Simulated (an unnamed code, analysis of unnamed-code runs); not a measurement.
# Reproducing a measured optical absorption band: F centre in BaF2

How near does this set-up come to the measured optical absorption band? Subject: F centre in BaF2. Set-up: PBE, 96-site cell, PBE lattice, 420 eV, k: the zone centre alone, difference of Kohn-Sham levels. The model is a cell of 96 host atoms with 1 F taken out. No excited state is computed here: the difference of two Kohn–Sham levels of the ground state stands in for the transition energy. The difference of two Kohn–Sham levels is the crudest estimate of an excitation energy.

Measured beforehand: Vertical absorption energy: 2.03 eV, by optical absorption (quoted in “Electron-hole and exciton processes in CaF2, SrF2, and BaF2 crystals (Review)”, 2024, P.A. Rodnyi, quoting earlier work (2008)). The calculation is set beside it at the end.

Program: the unnamed code. Level of theory: plane-wave PAW DFT, PBE; relaxation of all atoms of a defect supercell. Results are calculated unless marked as measured.

## (1) Set-up

The cell holds 95 atoms: 32 Ba and 63 F. Cell: a = 12.492 Å, b = 12.492 Å, c = 12.492 Å, α = 90.0°, β = 90.0°, γ = 90.0°. It derives from BaF2 (space group Fm-3m). Nearest the centre at fractional (0.375, 0.375, 0.375): Ba15 at 2.70 Å, Ba26 at 2.70 Å, Ba49 at 2.70 Å, Ba84 at 2.70 Å, F8 at 3.12 Å, F7 at 3.12 Å, F6 at 3.12 Å, F30 at 3.12 Å.

The host's primitive cell comes from a first run (plane-wave PAW DFT, PBE; relaxation of the host's cell and atoms): vectors of 4.417, 4.417 and 4.417 Å. That is 20.31 Å³ an atom, 2.2 % over the diffraction cell's volume. The supercell is built on it.

## (2) Relaxation, charge 0

Every later number rests on the structure around the defect, so the atoms are relaxed at the host's lattice first.

Contents of relax/input.yaml:

```yaml
relax:
  f_tol: 0.02
  max_steps: 80
  escape_saddle: false
crystal:
  lattice:
    - [12.49198254, 0.0, 0.0]
    - [0.0, 12.49198254, 0.0]
    - [0.0, 0.0, 12.49198254]
  atoms:
    - { symbol: Ba, position: [0.0, 0.0, 0.0] }
    - { symbol: Ba, position: [0.0, 0.25, 0.25] }
    - { symbol: Ba, position: [0.25, 0.0, 0.25] }
    - { symbol: Ba, position: [0.25, 0.25, 0.0] }
    - { symbol: F, position: [0.125, 0.125, 0.125] }
    - { symbol: F, position: [0.125, 0.375, 0.375] }
    - { symbol: F, position: [0.375, 0.125, 0.375] }
    - { symbol: F, position: [0.375, 0.375, 0.125] }
    - { symbol: F, position: [0.125, 0.125, 0.375] }
    - { symbol: F, position: [0.125, 0.375, 0.125] }
    - { symbol: F, position: [0.375, 0.125, 0.125] }
[... 3 atom lines left out ...]
    - { symbol: Ba, position: [0.25, 0.25, 0.5] }
    - { symbol: F, position: [0.125, 0.125, 0.625] }
[... 2 atom lines left out ...]
    - { symbol: F, position: [0.375, 0.375, 0.625] }
[... 1 atom line left out ...]
    - { symbol: F, position: [0.125, 0.375, 0.625] }
    - { symbol: F, position: [0.375, 0.125, 0.625] }
    - { symbol: F, position: [0.375, 0.375, 0.875] }
[... 2 atom lines left out ...]
    - { symbol: Ba, position: [0.25, 0.5, 0.25] }
[... 1 atom line left out ...]
    - { symbol: F, position: [0.125, 0.625, 0.125] }
[... 1 atom line left out ...]
    - { symbol: F, position: [0.375, 0.625, 0.375] }
[... 1 atom line left out ...]
    - { symbol: F, position: [0.125, 0.625, 0.375] }
[... 1 atom line left out ...]
    - { symbol: F, position: [0.375, 0.625, 0.125] }
    - { symbol: F, position: [0.375, 0.875, 0.375] }
    - { symbol: Ba, position: [0.0, 0.5, 0.5] }
[... 1 atom line left out ...]
    - { symbol: Ba, position: [0.25, 0.5, 0.75] }
    - { symbol: Ba, position: [0.25, 0.75, 0.5] }
    - { symbol: F, position: [0.125, 0.625, 0.625] }
[... 5 atom lines left out ...]
    - { symbol: F, position: [0.375, 0.625, 0.625] }
[... 2 atom lines left out ...]
    - { symbol: Ba, position: [0.5, 0.25, 0.25] }
[... 2 atom lines left out ...]
    - { symbol: F, position: [0.625, 0.125, 0.125] }
    - { symbol: F, position: [0.625, 0.375, 0.375] }
[... 2 atom lines left out ...]
    - { symbol: F, position: [0.625, 0.125, 0.375] }
    - { symbol: F, position: [0.625, 0.375, 0.125] }
[... 1 atom line left out ...]
    - { symbol: F, position: [0.875, 0.375, 0.375] }
    - { symbol: Ba, position: [0.5, 0.0, 0.5] }
    - { symbol: Ba, position: [0.5, 0.25, 0.75] }
[... 1 atom line left out ...]
    - { symbol: Ba, position: [0.75, 0.25, 0.5] }
    - { symbol: F, position: [0.625, 0.125, 0.625] }
[... 4 atom lines left out ...]
    - { symbol: F, position: [0.625, 0.375, 0.625] }
[... 2 atom lines left out ...]
    - { symbol: Ba, position: [0.5, 0.5, 0.0] }
    - { symbol: Ba, position: [0.5, 0.75, 0.25] }
    - { symbol: Ba, position: [0.75, 0.5, 0.25] }
[... 1 atom line left out ...]
    - { symbol: F, position: [0.625, 0.625, 0.125] }
[... 3 atom lines left out ...]
    - { symbol: F, position: [0.625, 0.625, 0.375] }
[... 3 atom lines left out ...]
    - { symbol: Ba, position: [0.5, 0.5, 0.5] }
[... 3 atom lines left out ...]
    - { symbol: F, position: [0.625, 0.625, 0.625] }
[... 6 atom lines left out ...]
    - { symbol: F, position: [0.875, 0.875, 0.875] }
basis:
  ecutwfc: 420
  xc_grid: 2
hamiltonian:
  xc: pbe
kpoints:
  mp_grid: { grid: [1, 1, 1] }
magnetization:
  spin_polarized: true
  initial_magnetization: 1
  spin_locking: { lock_magnetization: hard }
scf:
  occupations: { method: fermi_dirac, width: 0.01 }
  max_iter: 120
output:
  forces: true
checkpoint:
  write: "../relax.run"
  compress: false
  write_wavefunctions: true
  write_every: 100000
```

Run with:

```bash
$ dft run input.yaml --threads 2 --pin off --max-ram 4710MiB --backend cpu --events-out ev --progress --plain --runs-dir out
```

Numbers of over 12 decimals in the logs are rounded to 6 here.

What it wrote:

```text
[... repeated set-up lines and file paths are left out, and long positions are rounded to six places ...]
Engine: dft, aarch64-unknown-linux-gnu
Pseudopotentials: kind: paw
Pseudopotential: Ba, paw, valence charge 10, recommended cutoff 420 eV (normal), Ba.paw
Pseudopotential: F, paw, valence charge 7, recommended cutoff 420 eV (normal), F.paw
Functional definition: PBE
  parameter kappa = 0.804
  parameter beta = 0.066725
  exchange = pbe_x(kappa = kappa, mu = beta*pi^2/3)
  correlation = pbe_c(beta = beta)
Crystal: 95 atoms, lattice volume = 1949.369 Å³
Basis set: ecut = 420 eV, 38089 PW (Γ), exchange–correlation on 180×180×180 points (8 copies of the dense FFT grid, shifted against one another)
Bands: 476, of which v1, the nominal top of the filled ones, is band 381 counted from 1 (380 counted from 0)
Symmetry: 24 space group operations
Space group: P-43m (ITA 215), of the structure as read, at distance tolerance 1.2e-4 Å
Magnetic group: BNS 215.70 (UNI 1572), of the structure as read, at distance tolerance 1.2e-4 Å
k-points: 1
Non-local potential: Ba, projectors of the file, l = 0: 3, l = 1: 2, l = 2: 2, l = 3: 2
Non-local potential: F, projectors of the file, l = 0: 2, l = 1: 2, l = 2: 1
PAW form: soft (Blöchl's): semilocal exchange-correlation on the pseudo side does not see the compensation charge
PAW one-centre angular grid: Ba, 194 points (default); XC on 64 Gauss nodes
PAW one-centre angular grid: F, 110 points (default); XC on 64 Gauss nodes
Initial density: superposition of atomic densities (chi_scale 0.1, normalization cell, long waves kept (reshape's long-wave potential 0.37 eV rms))
Starting moments: Σ|m| = 1 μB on 95 of 95 sites
Initial wavefunctions: pseudopotential atomic-orbital guess
Functional: x = pbe(κ = 0.804, μ = 0.219515), c = pbe(β = 0.066725)
SCF iter   1: F=—  HF=-241600.132129 eV  |F-HF|=—  |Δ(HF+E_count)|=         —  Δρ=7.25e-2 (↑7.25e-2 ↓7.18e-2)  dr2=3.70e2  dr2_m=5.29e-2  M=1.000 μB ∫|m|=1.099 μB  β_m=0.30  ethr=3.10e-3  ⟨swp⟩=9.0  Hψ=5422  notcnv=0  defer=132
preconditioner: auto → Resta (q_TF=auto, 2.332 Å⁻¹)  ε∞=3.9  [insulator: Δε(μ)=1.240 eV  Ē_g=13.086 eV  σ=0.010 eV  W_gap=1.00  n_scr=436 (ndim 8)  ℏωp=22.2 eV  f_vac=0.000  D(μ)=0.00/eV (n_scr^D=0)  ε∞_Penn≈3.9]
spin=Collinear: Resta preconditioning applied to the charge; magnetization (m = ρ↑ − ρ↓) channel mixes plain (no charge-response kernel on spin).
SCF iter   2: F=—  HF=-241520.572887 eV  |F-HF|=—  |Δ(HF+E_count)|=    7.96e1  Δρ=1.74e-2 (↑1.74e-2 ↓1.70e-2)  dr2=4.71e1  dr2_m=3.25e-2  M=1.000 μB ∫|m|=1.066 μB  β_m=0.35  ethr=3.10e-3  ⟨swp⟩=3.0  Hψ=2184  notcnv=0  defer=182
SCF iter   3: F=—  HF=-241509.919109 eV  |F-HF|=—  |Δ(HF+E_count)|=    1.07e1  Δρ=1.00e-2 (↑9.96e-3 ↓1.00e-2)  dr2=1.79e1  dr2_m=1.11e-2  M=1.000 μB ∫|m|=1.114 μB  β_m=0.67  ethr=3.10e-3  ⟨swp⟩=3.5  Hψ=1332  notcnv=0  defer=182
SCF iter   4: F=—  HF=-241504.645279 eV  |F-HF|=—  |Δ(HF+E_count)|=    5.27e0  Δρ=3.34e-3 (↑3.23e-3 ↓3.34e-3)  dr2=8.97e-1  dr2_m=8.53e-4  M=1.000 μB ∫|m|=1.072 μB  β_m=0.84  ethr=2.35e-3  ⟨swp⟩=4.5  Hψ=1885  notcnv=0  defer=182
SCF iter   5: F=—  HF=-241505.040078 eV  |F-HF|=—  |Δ(HF+E_count)|=   3.95e-1  Δρ=2.81e-3 (↑2.81e-3 ↓2.76e-3)  dr2=4.06e-1  dr2_m=7.88e-5  M=1.000 μB ∫|m|=1.018 μB  β_m=0.71  ethr=1.18e-4  ⟨swp⟩=4.5  Hψ=1661  notcnv=0  defer=182
SCF iter   6: F=—  HF=-241505.038880 eV  |F-HF|=—  |Δ(HF+E_count)|=   1.20e-3  Δρ=5.44e-4 (↑5.44e-4 ↓5.26e-4)  dr2=2.86e-2  dr2_m=1.52e-5  M=1.000 μB ∫|m|=1.013 μB  β_m=0.81  ethr=5.34e-5  ⟨swp⟩=3.0  Hψ=1648  notcnv=0  defer=182
SCF iter   7: F=—  HF=-241505.094306 eV  |F-HF|=—  |Δ(HF+E_count)|=   5.54e-2  Δρ=1.42e-4 (↑1.42e-4 ↓1.40e-4)  dr2=2.06e-3  dr2_m=1.65e-6  M=1.000 μB ∫|m|=1.011 μB  β_m=0.90  ethr=3.75e-6  ⟨swp⟩=4.0  Hψ=1365  notcnv=0  defer=182
SCF iter   8: F=—  HF=-241505.106846 eV  |F-HF|=—  |Δ(HF+E_count)|=   1.25e-2  Δρ=9.77e-5 (↑9.77e-5 ↓9.72e-5)  dr2=4.52e-4  dr2_m=2.26e-7  M=1.000 μB ∫|m|=1.011 μB  β_m=0.80  ethr=2.71e-7  ⟨swp⟩=3.5  Hψ=1666  notcnv=0  defer=182
SCF iter   9: F=—  HF=-241505.107052 eV  |F-HF|=—  |Δ(HF+E_count)|=   2.06e-4  Δρ=3.57e-5 (↑3.57e-5 ↓3.55e-5)  dr2=6.79e-5  dr2_m=9.04e-8  M=1.000 μB ∫|m|=1.011 μB  β_m=0.77  ethr=5.94e-8  ⟨swp⟩=2.0  Hψ=1472  notcnv=0  defer=182
SCF iter  10: F=-241505.107144 eV  HF=-241505.107137 eV  |F-HF|=6.55e-6  |Δ(HF+E_count)|=   8.48e-5  Δρ=8.27e-6 (↑8.27e-6 ↓7.95e-6)  dr2=5.32e-6  dr2_m=8.92e-9  M=1.000 μB ∫|m|=1.011 μB  ethr=1.31e-9  ⟨swp⟩=2.0  Hψ=3173  notcnv=0
SCF 1 converged in 10 iterations: F = -241505.107144 eV  dr2 = 5.32e-6
  greatest PAW one-centre occupation: 0.956 electrons in one spin orbital (limit 2), on the Ba atom at site 48 (counted from 0), in its partial waves of l = 0
relax step   1: F+E_penalty+E_count = -241505.10714364 eV  Δ(F+E_penalty+E_count) = +0.000e0 eV  max|allowed force component| = 1.497e-1 eV/Å  Δτ_max = 0.0000 Å  (10 SCF iters, dr2 threshold 1.00e-5 eV, accepted)
[... the SCF cycles and remarks between the steps are left out from here to the last step ...]
relax step   2: F+E_penalty+E_count = -241504.87073462 eV  Δ(F+E_penalty+E_count) = +2.364e-1 eV  max|allowed force component| = 4.534e-1 eV/Å  Δτ_max = 0.1920 Å  (10 SCF iters, dr2 threshold 1.40e-6 eV, rejected (line search))
relax step   3: F+E_penalty+E_count = -241505.13346647 eV  Δ(F+E_penalty+E_count) = -2.632e-2 eV  max|allowed force component| = 2.495e-2 eV/Å  Δτ_max = 0.0534 Å  (9 SCF iters, accepted)
SCF iter   1: F=—  HF=-241505.131045 eV  |F-HF|=—  |Δ(HF+E_count)|=         —  Δρ=1.15e-4 (↑1.15e-4 ↓1.14e-4)  dr2=1.68e-3  dr2_m=7.75e-6  M=1.000 μB ∫|m|=1.011 μB  β_m=0.30  ethr=2.56e-6  ⟨swp⟩=6.0  Hψ=2649  notcnv=0  defer=182
SCF iter   2: F=—  HF=-241505.130717 eV  |F-HF|=—  |Δ(HF+E_count)|=   3.28e-4  Δρ=7.70e-5 (↑7.70e-5 ↓7.60e-5)  dr2=8.08e-4  dr2_m=3.29e-6  M=1.000 μB ∫|m|=1.010 μB  β_m=0.62  ethr=2.21e-7  ⟨swp⟩=2.0  Hψ=1654  notcnv=0  defer=182
SCF iter   3: F=—  HF=-241505.130494 eV  |F-HF|=—  |Δ(HF+E_count)|=   2.23e-4  Δρ=1.52e-5 (↑1.41e-5 ↓1.52e-5)  dr2=1.73e-5  dr2_m=6.74e-8  M=1.000 μB ∫|m|=1.010 μB  β_m=0.66  ethr=1.06e-7  ⟨swp⟩=2.5  Hψ=1351  notcnv=0  defer=182
SCF iter   4: F=—  HF=-241505.134302 eV  |F-HF|=—  |Δ(HF+E_count)|=   3.81e-3  Δρ=8.56e-6 (↑8.30e-6 ↓8.56e-6)  dr2=4.43e-6  dr2_m=2.57e-8  M=1.000 μB ∫|m|=1.010 μB  β_m=0.65  ethr=2.28e-9  ⟨swp⟩=2.5  Hψ=1496  notcnv=0  defer=182
SCF iter   5: F=—  HF=-241505.134299 eV  |F-HF|=—  |Δ(HF+E_count)|=   3.23e-6  Δρ=1.49e-6 (↑1.37e-6 ↓1.49e-6)  dr2=2.06e-7  dr2_m=2.79e-9  M=1.000 μB ∫|m|=1.010 μB  β_m=0.78  ethr=5.83e-10  ⟨swp⟩=2.5  Hψ=1496  notcnv=0  defer=182
SCF iter   6: F=-241505.134299 eV  HF=-241505.134299 eV  |F-HF|=1.75e-8  |Δ(HF+E_count)|=   5.38e-8  Δρ=5.93e-7 (↑5.93e-7 ↓5.33e-7)  dr2=3.27e-8  dr2_m=1.59e-10  M=1.000 μB ∫|m|=1.010 μB  ethr=1.31e-11  ⟨swp⟩=3.5  Hψ=2483  notcnv=0
SCF 4 converged in 6 iterations: F = -241505.134299 eV  dr2 = 3.27e-8
relax step   4: F+E_penalty+E_count = -241505.13429925 eV  Δ(F+E_penalty+E_count) = -8.328e-4 eV  max|allowed force component| = 3.787e-3 eV/Å  Δτ_max = 0.0060 Å  (6 SCF iters, accepted)
NSCF: frozen V_eff on 1 k-points
the band table was solved once a step of the walk had ended and its energy, with any forces and stress, was formed, with the checks that follow a solve (3684 applications of the Hamiltonian). They found nothing against the state; [...]
SCF converged after 6 iterations
Stability checked in part: among states of this total moment the steps that led to this state did not find it unstable. No probe was made; neither looks for a lower state of another moment (fixed_total_moment; see scf.lower_state_search)
Magnetization: 1.0000 μB (381.0000 up, 380.0000 down)
Absolute magnetization: 1.0122 μB (∫|ρ↑−ρ↓|, with the PAW one-centre terms)
Spin contamination: 0.0004 ħ² per cell (⟨S²⟩ above its minimum at these occupations)
Per-site moments (μB) at R_I (Å): [(6.215294434321686e-5, 1.114953), (0.000309864, 1.115151), (0.000309864, 1.115151), [... 92 left out ...]
Free energy (F): -241505.134299 eV
Harris-Foulkes:  -241505.134299 eV  (|F-HF|=1.75e-8)
Internal energy: -241505.134299 eV  (E = F + TS)
E sigma→0 (E₀):  -241505.134299 eV
Fermi energy:    8.851717 (↑ 9.112081, ↓ 6.082750) eV
--- Per-component energies (eV) ---
  E_band       = -3417.888283
  E_kinetic    = 18451.680999
  E_local      = -50010.203344  (includes V_loc(G=0)·N_el)
  E_nonlocal   = 6436.421683
  E_hartree    = 18933.946524
  E_xc         = -10475.828677
  E_vxc        = -10869.900994  (∫ρ·V_xc dr)
  E_paw        = -179847.758949  (= ΣΔE_a)
  E_vpaw       = -5293.911150  (= ΣTr[D̂ρ^β])
  E_aug_tail   = 0.129806  (compensation charges beyond the density's cutoff)
  E_ewald      = -44993.522341
  E_smearing   = -0.000000  (= −TS)
  E_closure    = 0.000000  (closes the sum)
  Σ components = -241505.134299   (vs F -241505.134299, Δ=0.00e0)
--- Forces (eV/Å), atoms counted from 1 ---
  atom   1  Ba    -0.00025144    -0.00025144    -0.00025144
  atom   2  Ba    -0.00143935    -0.00091960    -0.00091960
  [... 3 atoms left out ...]
  atom   6  F     -0.00164883    -0.00000000     0.00000000
  atom   7  F      0.00000000    -0.00164883     0.00000000
  atom   8  F      0.00000000     0.00000000    -0.00164883
  [... 6 atoms left out ...]
  atom  15  Ba     0.00235142     0.00235142    -0.00235142
  [... 3 atoms left out ...]
  atom  19  F      0.00000000     0.00000000     0.00164883
  [... 6 atoms left out ...]
  atom  26  Ba     0.00235142    -0.00235142     0.00235142
  [... 3 atoms left out ...]
  atom  30  F      0.00000000     0.00164883    -0.00000000
  [... 18 atoms left out ...]
  atom  49  Ba    -0.00235142     0.00235142     0.00235142
  [... 3 atoms left out ...]
  atom  53  F      0.00164883    -0.00000000    -0.00000000
  [... 30 atoms left out ...]
  atom  84  Ba    -0.00235142    -0.00235142    -0.00235142
  [... 11 atoms left out ...]
  max |Σ_I F_I| component: 5.64e-18 eV/Å
--- Band table (eV) ---
  k-point 0 ↑: bands = ["-20.1541", "-20.0386", "-20.0386", "-20.0386", [... 468 left out ...] "12.6893", "12.6893", "12.6893", "12.6924"]
  k-point 0 ↓: bands = ["-20.1502", "-20.0309", "-20.0309", "-20.0309", [... 468 left out ...] "12.6928", "12.7009", "12.7009", "12.7009"]
--- Relaxed structure (4 steps of the walk, 3 accepted, 0 SCFs on fresh bases) ---
  F+E_penalty+E_count = -241505.13429925 eV   max|allowed force component| = 3.787e-3 eV/Å
  atoms:
    - { symbol: Ba, position: [3.5355955023118906e-5, 3.5355955023118967e-5, 3.535595502311895e-5] }
    - { symbol: Ba, position: [0.000272, 0.250067, 0.250067] }
    [... 3 atoms left out ...]
    - { symbol: F, position: [0.126253, 0.375000, 0.375000] }
    - { symbol: F, position: [0.375000, 0.126253, 0.375000] }
    - { symbol: F, position: [0.375000, 0.375000, 0.126253] }
    [... 6 atoms left out ...]
    - { symbol: Ba, position: [0.247810, 0.247810, 0.502190] }
    [... 3 atoms left out ...]
    - { symbol: F, position: [0.375000, 0.375000, 0.623747] }
    [... 6 atoms left out ...]
    - { symbol: Ba, position: [0.247810, 0.502190, 0.247810] }
    [... 3 atoms left out ...]
    - { symbol: F, position: [0.375000, 0.623747, 0.375000] }
    [... 18 atoms left out ...]
    - { symbol: Ba, position: [0.502190, 0.247810, 0.247810] }
    [... 3 atoms left out ...]
    - { symbol: F, position: [0.623747, 0.375000, 0.375000] }
    [... 30 atoms left out ...]
    - { symbol: Ba, position: [0.502190, 0.502190, 0.502190] }
    [... 11 atoms left out ...]
```

It took 6.4 min on 2 threads of Arm Neoverse V2, shared host; peak memory 3.2 GiB.

The steps of the relaxation:

| step | energy less that of the first step (eV) | largest force component (eV/Å) |
| --- | --- | --- |
| 1 | 0.0000 | 0.1497 |
| 2 | 0.2364 | 0.4534 |
| 3 | -0.0263 | 0.0250 |
| 4 | -0.0272 | 0.0038 |

Relaxation step 2 was tried and not accepted.

The run keeps the 24 symmetry operations that it works with, so distortions that break them were not tested.

The atoms that moved most (Å):

| atom | dx | dy | dz | length |
| --- | --- | --- | --- | --- |
| Ba15 | -0.027 | -0.027 | 0.027 | 0.047 |
| Ba26 | -0.027 | 0.027 | -0.027 | 0.047 |
| Ba49 | 0.027 | -0.027 | -0.027 | 0.047 |
| Ba84 | 0.027 | 0.027 | 0.027 | 0.047 |
| F16 | -0.015 | -0.015 | 0.015 | 0.026 |
| F52 | 0.015 | -0.015 | -0.015 | 0.026 |
| F28 | -0.015 | 0.015 | -0.015 | 0.026 |
| F88 | 0.015 | 0.015 | 0.015 | 0.026 |

Neighbours of the ideal centre at the end:

| atom | distance (Å) |
| --- | --- |
| Ba15 | 2.752 |
| Ba26 | 2.752 |
| Ba49 | 2.752 |
| Ba84 | 2.752 |
| F8 | 3.107 |
| F7 | 3.107 |
| F6 | 3.107 |
| F30 | 3.107 |
| F53 | 3.107 |
| F19 | 3.107 |

This step gave:

```
free energy                           : -241505.1343 eV
total moment                          : 1 μB
integral of the absolute spin density : 1.012 μB
spin contamination                    : 3.80e-4
```

The relaxation ends 0.3 meV an atom lower, with a largest force component of 0.0038 eV/Å.

(Part 1 of 2 ends here.)

[Logs are printed without paths, hosts, clocks, repeated set-up lines and the standing remarks that a program may print on its own settings, such as how far it seeks lower states.]

[Hosts, paths, dates, database ids (printed as entryN), source tags and the programs' standing remarks are cut or masked in the printed files.]

[For some hosts the program warned that the k-mesh of the response run may be too coarse for force constants and the static dielectric constant; such warnings are not shown here.]
